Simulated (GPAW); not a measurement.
# Core-hole calculation of the Si K edge in Si on a B site in HfB2, part 3 of 3

Aim: near-edge spectra at the defect, next to it and farther off in Si on a B site in HfB2.

GPAW 26.7.0; X-ray absorption from dipole matrix elements to empty bands, plane-wave PAW PBE.

So far. Step 5 (Spectrum with XCH, Si atom 9): Main maxima below 24 eV (height): 3.4 eV (0.66), 6.3 eV (1.15), 10.6 eV (1.95) and 16.1 eV (1.17). A K edge sees empty p states on the absorber. Step 5 (Spectrum with XCH, Si atom 9): The total-energy difference is 1836.33 eV. The tabulated edge of the element is 1839 eV. The functional leaves an error of a few eV in such absolute values.

**7. Spectrum with XCH, B atom 20**

The holes are 6.3 Å apart. The excited electron is kept in the cell, where it fills the lowest empty states and screens the hole. After the field has converged, empty bands are computed with the density fixed and the dipole matrix elements are summed.

The absorber has 2 B at 1.76 Å and 1 Si at 1.93 Å (distorted trigonal planar; 1.9 Å from the defect atom).

xas.py reads:

```python
import numpy as np
from ase import Atoms
from ase.parallel import parprint, paropen
from gpaw import GPAW, PW, FermiDirac, Mixer, MixerDif, setup_paths
from gpaw.test import gen
setup_paths.insert(0, '.')
gen('B', name='fch1s', xcname='PBE', corehole=(1, 0, 1), write_xml=True)
from gpaw.mpi import world
world.barrier()

atoms = Atoms('Hf8SiB15',
    cell=[[6.28, 0, 0],
     [-3.14, 5.43863954, 0],
     [0, 0, 6.96]],
    scaled_positions=[[0.9946544, 0.9967876, 0.9947128],
     [0.9947491, 0.9968474, 0.5059151],
     [0.0007197, 0.4998325, 0.9969788],
     [0.5038218, 0.9968478, 0.9946189],
     [0.0008137, 0.4998688, 0.5039026],
     [0.503714, 0.9967937, 0.5060882],
     [0.5036423, 0.5057432, 0.9944615],
     [0.5036541, 0.5057803, 0.5059902],
     [0.3344857, 0.1666309, 0.2502328],
     [0.3336603, 0.1663057, 0.7501102],
     [0.3344655, 0.6667022, 0.2502817],
     [0.8342954, 0.1662408, 0.2507874],
     [0.3320901, 0.6655653, 0.7502938],
     [0.8346692, 0.1680814, 0.7504086],
     [0.834108, 0.6665456, 0.2501518],
     [0.8346511, 0.6655897, 0.7501329],
     [0.1567243, 0.3444693, 0.2502833],
     [0.1673955, 0.3325529, 0.7500924],
     [0.1564088, 0.8108581, 0.2506931],
     [0.6901205, 0.3444326, 0.2508985],
     [0.1674716, 0.8339218, 0.7504343],
     [0.6663552, 0.3326509, 0.7504051],
     [0.6675074, 0.8331142, 0.250248],
     [0.6671771, 0.8330905, 0.7502303]],
    magmoms=[0.0, 0.0, 0.0, 0.0, 0.0, 0.0, 0.0, 0.0, 0.5, 0.0, 0.0, 0.0, 0.0, 0.0, 0.0, 0.0, 0.0, 0.0, 0.0, 0.0, 0.0, 0.0, 0.0, 0.0],
    pbc=True)
atoms.calc = calc = GPAW(legacy_gpaw=True, mode=PW(400), xc='PBE', setups={19: 'fch1s'},
    kpts={'size': (4, 4, 3), 'gamma': True}, occupations=FermiDirac(0.1),
    charge=-1, mixer=MixerDif(0.05, 8, 50), maxiter=150,
    convergence={'density': 0.0001}, txt='scf.txt')
energy = atoms.get_potential_energy() + calc.get_reference_energy()
ef = calc.get_fermi_level()
out = dict(energy=energy, fermi=ef, forces=atoms.get_forces().tolist(), magmoms=atoms.get_magnetic_moments().tolist())
parprint(f'all-electron energy {energy:.4f} eV, Fermi level {ef:.4f} eV')
ev = np.array([[calc.get_eigenvalues(k, s) for k in range(len(calc.get_ibz_k_points()))] for s in range(calc.get_number_of_spins())])
out['homo'], out['lumo'], out['counts'] = ev[ev < ef].max(), ev[ev > ef].min(), sorted(set((ev < ef).sum((0, 2)).tolist()))
out['filled'] = (ev[:, 0] < ef).sum(1).tolist()

from ase.units import Ha
from gpaw.xas import dipole_matrix_elements
nb = int(calc.get_number_of_electrons() / 2) + 153
top, nb = nb, nb + 8 + nb // 12
nscf = calc.fixed_density(kpts={'size': (5, 5, 4), 'gamma': True}, nbands=nb,
    convergence={'bands': top, 'eigenstates': 1e-5}, maxiter=60, txt='nscf.txt')
cell = atoms.cell.array
ops = [cell.T @ U.T @ np.linalg.inv(cell.T) for U in nscf.wfs.kd.symmetry.op_scc]
E = np.arange(-6, 28, 0.1)
fwhm = np.interp(E, [4, 25], [0.9, 3.5])
Y, X, zero, highest = 0, 0, 1e9, 1e9
for spin in range(nscf.get_number_of_spins()):
    wfs = nscf.wfs
    A = dipole_matrix_elements(wfs.setups[19])
    eps = np.zeros((wfs.kd.nibzkpts, nb))
    d = np.zeros((3, A.shape[1], wfs.kd.nibzkpts, nb), complex)
    for kpt in wfs.kpt_u:
        if kpt.s == spin and 19 in kpt.P_ani:
            eps[kpt.k] = kpt.eps_n * Ha
            d[:, :, kpt.k] = (kpt.weight * wfs.nspins / 2) ** 0.5 * np.inner(A, kpt.P_ani[19])
    world.sum(eps)
    world.sum(d)
    T = np.einsum('amkn,bmkn->abkn', d, d.conj()).real
    T = sum(np.einsum('ai,ijkn,bj->abkn', R, T, R) for R in ops) / len(ops)
    empty = eps > ef
    zero, highest = min(zero, eps[empty].min()), min(highest, eps[:, top - 1].min())
    lines = [(eps, T, empty)] if spin == 0 else lines + [(eps, T, empty)]
for eps, T, empty in lines:
    f = np.einsum('aakn->akn', T).reshape(3, -1)
    x = eps.ravel() - zero
    w = np.interp(x, E, fwhm) / 2.35482
    g = np.exp(-0.5 * ((E[:, None] - x) / w) ** 2) / (w * (2 * np.pi) ** 0.5)
    Y = Y + (f * empty.ravel()) @ g.T
    X = X + (f * ~empty.ravel()) @ g.T
out.update(E=E.round(2).tolist(), xas=Y.tolist(), xes=X.tolist(), zero=zero, valid=highest - zero, nk=len(eps), nb=nb)
for i in range(0, len(E), 10):
    parprint(f'{E[i]:7.2f}', *(f'{v:10.3e}' for v in Y[:, i]))
import json
with paropen('out.json', 'w') as f:
    json.dump(out, f)
```

The run is started by

```
OMP_NUM_THREADS=1 mpirun -n 4 gpaw python xas.py
```

Numbers of over 12 decimals in the logs are rounded to 6 here.

The log of the run:

```text
Input parameters:
  charge: -1
  convergence: {density: 0.0001}
  kpts: {gamma: True,
         size: (4, 4, 3)}
  maxiter: 150
  mixer: {backend: pulay,
          beta: 0.05,
          method: difference,
          nmaxold: 8,
          weight: 50}
  mode: {ecut: 400.0,
         name: pw}
  occupations: {fixmagmom: False,
                name: fermi-dirac,
                width: 0.1}
  setups: {19: fch1s}
  xc: PBE

[...]
2s:      -0.872538    -0.873275
2p:      -0.649578    -0.650581
*d:                   -0.077574
*f:                   -0.014711
-------------------------------
all-electron energy -3297016.3954 eV, Fermi level 13.4459 eV
  -6.00  8.819e-59  6.663e-59  6.298e-59
  -5.00  2.456e-42  1.845e-42  1.742e-42
  -4.00  7.576e-29  5.644e-29  5.425e-29
  -3.00  2.630e-18  1.934e-18  1.959e-18
[...]
26.00  5.607e-04  5.436e-04  6.152e-04
  27.00  5.609e-04  5.006e-04  6.059e-04
[key lines of the parts left out:]
Converged after 23 iterations.
Dipole moment: (1.339085, 0.354071, 5.227912) |e|*Ang
Free energy:   -205.931591
Fermi level: 13.44586
```

Wall time 19 min (4 MPI ranks of Arm Neoverse V2, shared host); peak memory 1.3 GiB; 76 min of CPU time.

The B K spectrum, B atom 20, excited-electron core hole (neutral cell) (energy from the lowest empty level; intensity scaled to a mean of 1 over the first 20 eV):

| E (eV) | isotropic | ε ∥ x | ε ∥ y | ε ∥ z |
| --- | --- | --- | --- | --- |
| -2.0 | 0.00 | 0.00 | 0.00 | 0.00 |
| -1.5 | 0.00 | 0.00 | 0.00 | 0.00 |
| -1.0 | 0.01 | 0.01 | 0.00 | 0.01 |
| -0.5 | 0.11 | 0.12 | 0.08 | 0.12 |
| 0.0 | 0.56 | 0.59 | 0.42 | 0.66 |
| 0.5 | 0.98 | 1.06 | 0.77 | 1.10 |
| 1.0 | 1.01 | 1.18 | 0.88 | 0.96 |
| 1.5 | 0.92 | 1.10 | 0.84 | 0.81 |
| 2.0 | 0.86 | 1.05 | 0.82 | 0.70 |
| 2.5 | 0.90 | 1.07 | 0.88 | 0.76 |
| 3.0 | 1.00 | 1.05 | 0.97 | 0.99 |
| 3.5 | 1.19 | 1.10 | 1.16 | 1.30 |
| 4.0 | 1.25 | 1.07 | 1.11 | 1.56 |
| 4.5 | 1.28 | 1.00 | 1.00 | 1.83 |
| 5.0 | 1.46 | 1.07 | 1.08 | 2.22 |
| 5.5 | 1.66 | 1.11 | 1.14 | 2.73 |
| 6.0 | 1.58 | 1.07 | 1.16 | 2.52 |
| 6.5 | 1.38 | 1.03 | 1.11 | 2.00 |
| 7.0 | 1.26 | 1.05 | 1.06 | 1.66 |
| 7.5 | 1.22 | 1.12 | 1.14 | 1.41 |
| 8.0 | 1.26 | 1.18 | 1.30 | 1.29 |
| 8.5 | 1.32 | 1.24 | 1.54 | 1.19 |
| 9.0 | 1.41 | 1.34 | 1.86 | 1.04 |
| 9.5 | 1.52 | 1.49 | 2.16 | 0.91 |
| 10.0 | 1.55 | 1.59 | 2.24 | 0.81 |
| 10.5 | 1.46 | 1.58 | 2.08 | 0.72 |
| 11.0 | 1.30 | 1.47 | 1.78 | 0.65 |
| 11.5 | 1.12 | 1.31 | 1.46 | 0.61 |
| 12.0 | 0.98 | 1.15 | 1.20 | 0.60 |
| 12.5 | 0.88 | 1.03 | 1.03 | 0.59 |
| 13.0 | 0.82 | 0.97 | 0.95 | 0.56 |
| 13.5 | 0.79 | 0.93 | 0.92 | 0.51 |
| 14.0 | 0.77 | 0.92 | 0.91 | 0.47 |
| 14.5 | 0.75 | 0.91 | 0.90 | 0.44 |
| 15.0 | 0.73 | 0.91 | 0.88 | 0.40 |
| 15.5 | 0.70 | 0.89 | 0.85 | 0.36 |
| 16.0 | 0.65 | 0.85 | 0.77 | 0.33 |
| 16.5 | 0.59 | 0.79 | 0.68 | 0.30 |
| 17.0 | 0.52 | 0.72 | 0.58 | 0.27 |
| 17.5 | 0.47 | 0.65 | 0.49 | 0.27 |
| 18.0 | 0.44 | 0.59 | 0.44 | 0.30 |
| 18.5 | 0.44 | 0.55 | 0.41 | 0.35 |
| 19.0 | 0.45 | 0.52 | 0.40 | 0.44 |
| 19.5 | 0.48 | 0.51 | 0.40 | 0.53 |
| 20.0 | 0.51 | 0.51 | 0.41 | 0.61 |
| 20.5 | 0.54 | 0.53 | 0.44 | 0.67 |
| 21.0 | 0.58 | 0.56 | 0.48 | 0.70 |
| 21.5 | 0.62 | 0.60 | 0.54 | 0.71 |
| 22.0 | 0.66 | 0.65 | 0.61 | 0.71 |
| 22.5 | 0.69 | 0.69 | 0.67 | 0.72 |
| 23.0 | 0.71 | 0.71 | 0.72 | 0.72 |
| 23.5 | 0.72 | 0.71 | 0.73 | 0.72 |
| 24.0 | 0.70 | 0.68 | 0.71 | 0.71 |
| 24.5 | 0.68 | 0.65 | 0.68 | 0.70 |
| 25.0 | 0.65 | 0.62 | 0.64 | 0.68 |
| 25.5 | 0.62 | 0.60 | 0.60 | 0.67 |
| 26.0 | 0.60 | 0.59 | 0.57 | 0.65 |
| 26.5 | 0.59 | 0.59 | 0.55 | 0.64 |
| 27.0 | 0.59 | 0.59 | 0.53 | 0.64 |
| 27.5 | 0.58 | 0.58 | 0.50 | 0.65 |

Main maxima below 24 eV (height): 0.8 eV (1.02), 5.6 eV (1.67), 9.9 eV (1.55) and 23.3 eV (0.72). 

The total-energy difference is 187.98 eV. The functional leaves an error of a few eV in such absolute values.

**8. Spectrum with XCH, B atom 16**

The holes are 6.3 Å apart. The excited electron is kept in the cell, where it fills the lowest empty states and screens the hole. After the field has converged, empty bands are computed with the density fixed and the dipole matrix elements are summed.

The absorber has 2 B at 1.81 Å and 1 B at 1.82 Å (trigonal planar; 4.7 Å from the defect atom).

Edit xas.py of step 7 so:

```diff
@@ -40,3 +40,3 @@
     pbc=True)
-atoms.calc = calc = GPAW(legacy_gpaw=True, mode=PW(400), xc='PBE', setups={19: 'fch1s'},
+atoms.calc = calc = GPAW(legacy_gpaw=True, mode=PW(400), xc='PBE', setups={15: 'fch1s'},
     kpts={'size': (4, 4, 3), 'gamma': True}, occupations=FermiDirac(0.1),
@@ -65,3 +65,3 @@
     wfs = nscf.wfs
-    A = dipole_matrix_elements(wfs.setups[19])
+    A = dipole_matrix_elements(wfs.setups[15])
     eps = np.zeros((wfs.kd.nibzkpts, nb))
@@ -69,5 +69,5 @@
     for kpt in wfs.kpt_u:
-        if kpt.s == spin and 19 in kpt.P_ani:
+        if kpt.s == spin and 15 in kpt.P_ani:
             eps[kpt.k] = kpt.eps_n * Ha
-            d[:, :, kpt.k] = (kpt.weight * wfs.nspins / 2) ** 0.5 * np.inner(A, kpt.P_ani[19])
+            d[:, :, kpt.k] = (kpt.weight * wfs.nspins / 2) ** 0.5 * np.inner(A, kpt.P_ani[15])
     world.sum(eps)
```

The log of the run:

```text
Input parameters:
  charge: -1
  convergence: {density: 0.0001}
  kpts: {gamma: True,
         size: (4, 4, 3)}
  maxiter: 150
  mixer: {backend: pulay,
          beta: 0.05,
          method: difference,
          nmaxold: 8,
          weight: 50}
  mode: {ecut: 400.0,
         name: pw}
  occupations: {fixmagmom: False,
                name: fermi-dirac,
                width: 0.1}
  setups: {15: fch1s}
  xc: PBE

[...]
2s:      -0.872538    -0.873275
2p:      -0.649578    -0.650581
*d:                   -0.077574
*f:                   -0.014711
-------------------------------
all-electron energy -3297016.2739 eV, Fermi level 13.4575 eV
  -6.00  2.176e-59  1.406e-59  9.919e-59
  -5.00  6.058e-43  4.132e-43  2.492e-42
  -4.00  1.952e-29  1.417e-29  6.941e-29
  -3.00  7.561e-19  5.844e-19  2.224e-18
[...]
26.00  5.865e-04  5.819e-04  6.070e-04
  27.00  5.558e-04  5.370e-04  6.108e-04
[key lines of the parts left out:]
Converged after 21 iterations.
Dipole moment: (1.070052, 0.486485, 5.427587) |e|*Ang
Free energy:   -205.808536
Fermi level: 13.45752
```

The job ended after 19 min (4 MPI ranks; peak memory 1.2 GiB; 75 min of CPU time).

The B K spectrum, B atom 16, excited-electron core hole (neutral cell) (energy from the lowest empty level; intensity scaled to a mean of 1 over the first 20 eV):

| E (eV) | isotropic | ε ∥ x | ε ∥ y | ε ∥ z |
| --- | --- | --- | --- | --- |
| -2.00 | 0.00 | 0.00 | 0.00 | 0.00 |
| -1.25 | 0.00 | 0.00 | 0.00 | 0.00 |
| -0.50 | 0.08 | 0.07 | 0.06 | 0.11 |
| 0.25 | 0.67 | 0.64 | 0.55 | 0.84 |
| 1.00 | 0.88 | 0.89 | 0.82 | 0.93 |
| 1.75 | 0.75 | 0.81 | 0.75 | 0.70 |
| 2.50 | 0.80 | 0.88 | 0.86 | 0.66 |
| 3.25 | 1.06 | 1.08 | 1.12 | 0.99 |
| 4.00 | 1.24 | 1.08 | 1.25 | 1.40 |
| 4.75 | 1.46 | 1.22 | 1.31 | 1.86 |
| 5.50 | 1.89 | 1.49 | 1.46 | 2.72 |
| 6.25 | 1.75 | 1.46 | 1.41 | 2.37 |
| 7.00 | 1.42 | 1.44 | 1.33 | 1.50 |
| 7.75 | 1.43 | 1.65 | 1.55 | 1.10 |
| 8.50 | 1.51 | 1.79 | 1.82 | 0.93 |
| 9.25 | 1.58 | 1.94 | 1.99 | 0.81 |
| 10.00 | 1.57 | 1.96 | 1.96 | 0.80 |
| 10.75 | 1.38 | 1.66 | 1.65 | 0.82 |
| 11.50 | 1.09 | 1.23 | 1.22 | 0.81 |
| 12.25 | 0.89 | 0.95 | 0.95 | 0.78 |
| 13.00 | 0.82 | 0.89 | 0.90 | 0.67 |
| 13.75 | 0.82 | 0.95 | 0.98 | 0.54 |
| 14.50 | 0.81 | 0.97 | 1.00 | 0.45 |
| 15.25 | 0.71 | 0.85 | 0.87 | 0.39 |
| 16.00 | 0.54 | 0.64 | 0.65 | 0.34 |
| 16.75 | 0.41 | 0.45 | 0.47 | 0.30 |
| 17.50 | 0.33 | 0.34 | 0.36 | 0.28 |
| 18.25 | 0.29 | 0.27 | 0.29 | 0.33 |
| 19.00 | 0.30 | 0.23 | 0.24 | 0.42 |
| 19.75 | 0.33 | 0.22 | 0.23 | 0.53 |
| 20.50 | 0.37 | 0.24 | 0.24 | 0.61 |
| 21.25 | 0.40 | 0.29 | 0.29 | 0.63 |
| 22.00 | 0.44 | 0.36 | 0.35 | 0.63 |
| 22.75 | 0.50 | 0.43 | 0.44 | 0.62 |
| 23.50 | 0.55 | 0.51 | 0.51 | 0.63 |
| 24.25 | 0.59 | 0.56 | 0.57 | 0.63 |
| 25.00 | 0.61 | 0.59 | 0.60 | 0.63 |
| 25.75 | 0.61 | 0.60 | 0.60 | 0.62 |
| 26.50 | 0.60 | 0.59 | 0.58 | 0.62 |
| 27.25 | 0.57 | 0.55 | 0.53 | 0.63 |

Main maxima below 24 eV (height): 0.8 eV (0.88), 5.7 eV (1.93) and 9.6 eV (1.59). 

The total-energy difference is 188.10 eV.

**9. Site by site**

| atom | surroundings | onset shift (eV) | energy of the highest intensity below 16 eV |
| --- | --- | --- | --- |
| 20 | 2 B at 1.76 Å and 1 Si at 1.93 Å (distorted trigonal planar; 1.9 Å from the defect atom) | +0.00 | 5.6 |
| 16 | 2 B at 1.81 Å and 1 B at 1.82 Å (trigonal planar; 4.7 Å from the defect atom) | +0.12 | 5.7 |

On one energy scale, from the first site's zero:

| E (eV) | atom 20 | atom 16 |
| --- | --- | --- |
| -2.0 | 0.00 | 0.00 |
| -1.0 | 0.01 | 0.00 |
| 0.0 | 0.56 | 0.33 |
| 1.0 | 1.01 | 0.88 |
| 2.0 | 0.86 | 0.73 |
| 3.0 | 1.00 | 0.92 |
| 4.0 | 1.25 | 1.24 |
| 5.0 | 1.46 | 1.54 |
| 6.0 | 1.58 | 1.91 |
| 7.0 | 1.26 | 1.45 |
| 8.0 | 1.26 | 1.45 |
| 9.0 | 1.41 | 1.54 |
| 10.0 | 1.55 | 1.58 |
| 11.0 | 1.30 | 1.33 |
| 12.0 | 0.98 | 0.97 |
| 13.0 | 0.82 | 0.83 |
| 14.0 | 0.77 | 0.82 |
| 15.0 | 0.73 | 0.77 |
| 16.0 | 0.65 | 0.57 |
| 17.0 | 0.52 | 0.39 |
| 18.0 | 0.44 | 0.31 |
| 19.0 | 0.45 | 0.29 |
| 20.0 | 0.51 | 0.33 |
| 21.0 | 0.58 | 0.38 |
| 22.0 | 0.66 | 0.44 |
| 23.0 | 0.71 | 0.51 |
| 24.0 | 0.70 | 0.57 |
| 25.0 | 0.65 | 0.60 |
| 26.0 | 0.60 | 0.61 |
| 27.0 | 0.59 | 0.59 |

**10. What came out**

| Property | Result |
| --- | --- |
| absorber and edge | Si K, atom 9 of the ground-state input (counted from 1) |
| surroundings | 3 B at 1.93 Å (trigonal planar; the defect atom itself) |
| highest intensity below 16 eV | 10.6 eV above the zero, height 1.95 |
| photon energy of the zero (spin-polarised hole, raw) | 1836.3 eV (uncertain by a few eV) |

In words: The Si K edge of atom 9, with 3 B at 1.93 Å (trigonal planar; the defect atom itself), has its highest intensity of the first 16 eV at 10.6 eV above the zero, near 1847 eV in photon energy (uncertain by a few eV), 1.9 times the mean level of the first 20 eV (Gaussian full width 0.9 eV up to 4 eV, rising linearly to 3.5 eV at 25 eV). The B K spectra of the 2 sites differ in shape by up to 14 % r.m.s. after the best shift, and their zeros spread over 0.12 eV. At the Si K edge of atom 9 polarisation matters most near 16.5 eV, where the curves differ by 1.0 on this scale. The hole lies in one spin channel, while the script sums the empty states of both and takes the lower zero; where the two channels are split, this blurs and shifts the curve. The starting moments shrank to 0.00 μB or less, so this is hardly a magnetic state. In so small a cell the defects form an ordered array, and no site is far from one. The holes are only 6.3 Å apart, so the shape is probably not converged with cell size; no larger cell was run here. The mesh is coarse (0.23 Å⁻¹ between points), so small maxima may be mesh ripples.

[Banner, clock and machine lines of the logs are left out without a mark of their own.]

[Logs are printed without paths, hosts, clocks, repeated set-up lines and the standing remarks that a program may print on its own settings, such as how far it seeks lower states.]

[Hosts, paths, dates, database ids (printed as entryN), source tags and the programs' standing remarks are cut or masked in the printed files.]

[Lists of maxima count a maximum above −3 eV only where it reaches 4 % of the highest in the window and stands out from its surroundings by 2 % of it (1.5 % where it reaches 55 %); shoulders and weaker maxima are passed over, and of the rest the first, up to two pre-edge ones and the few strongest are named.]
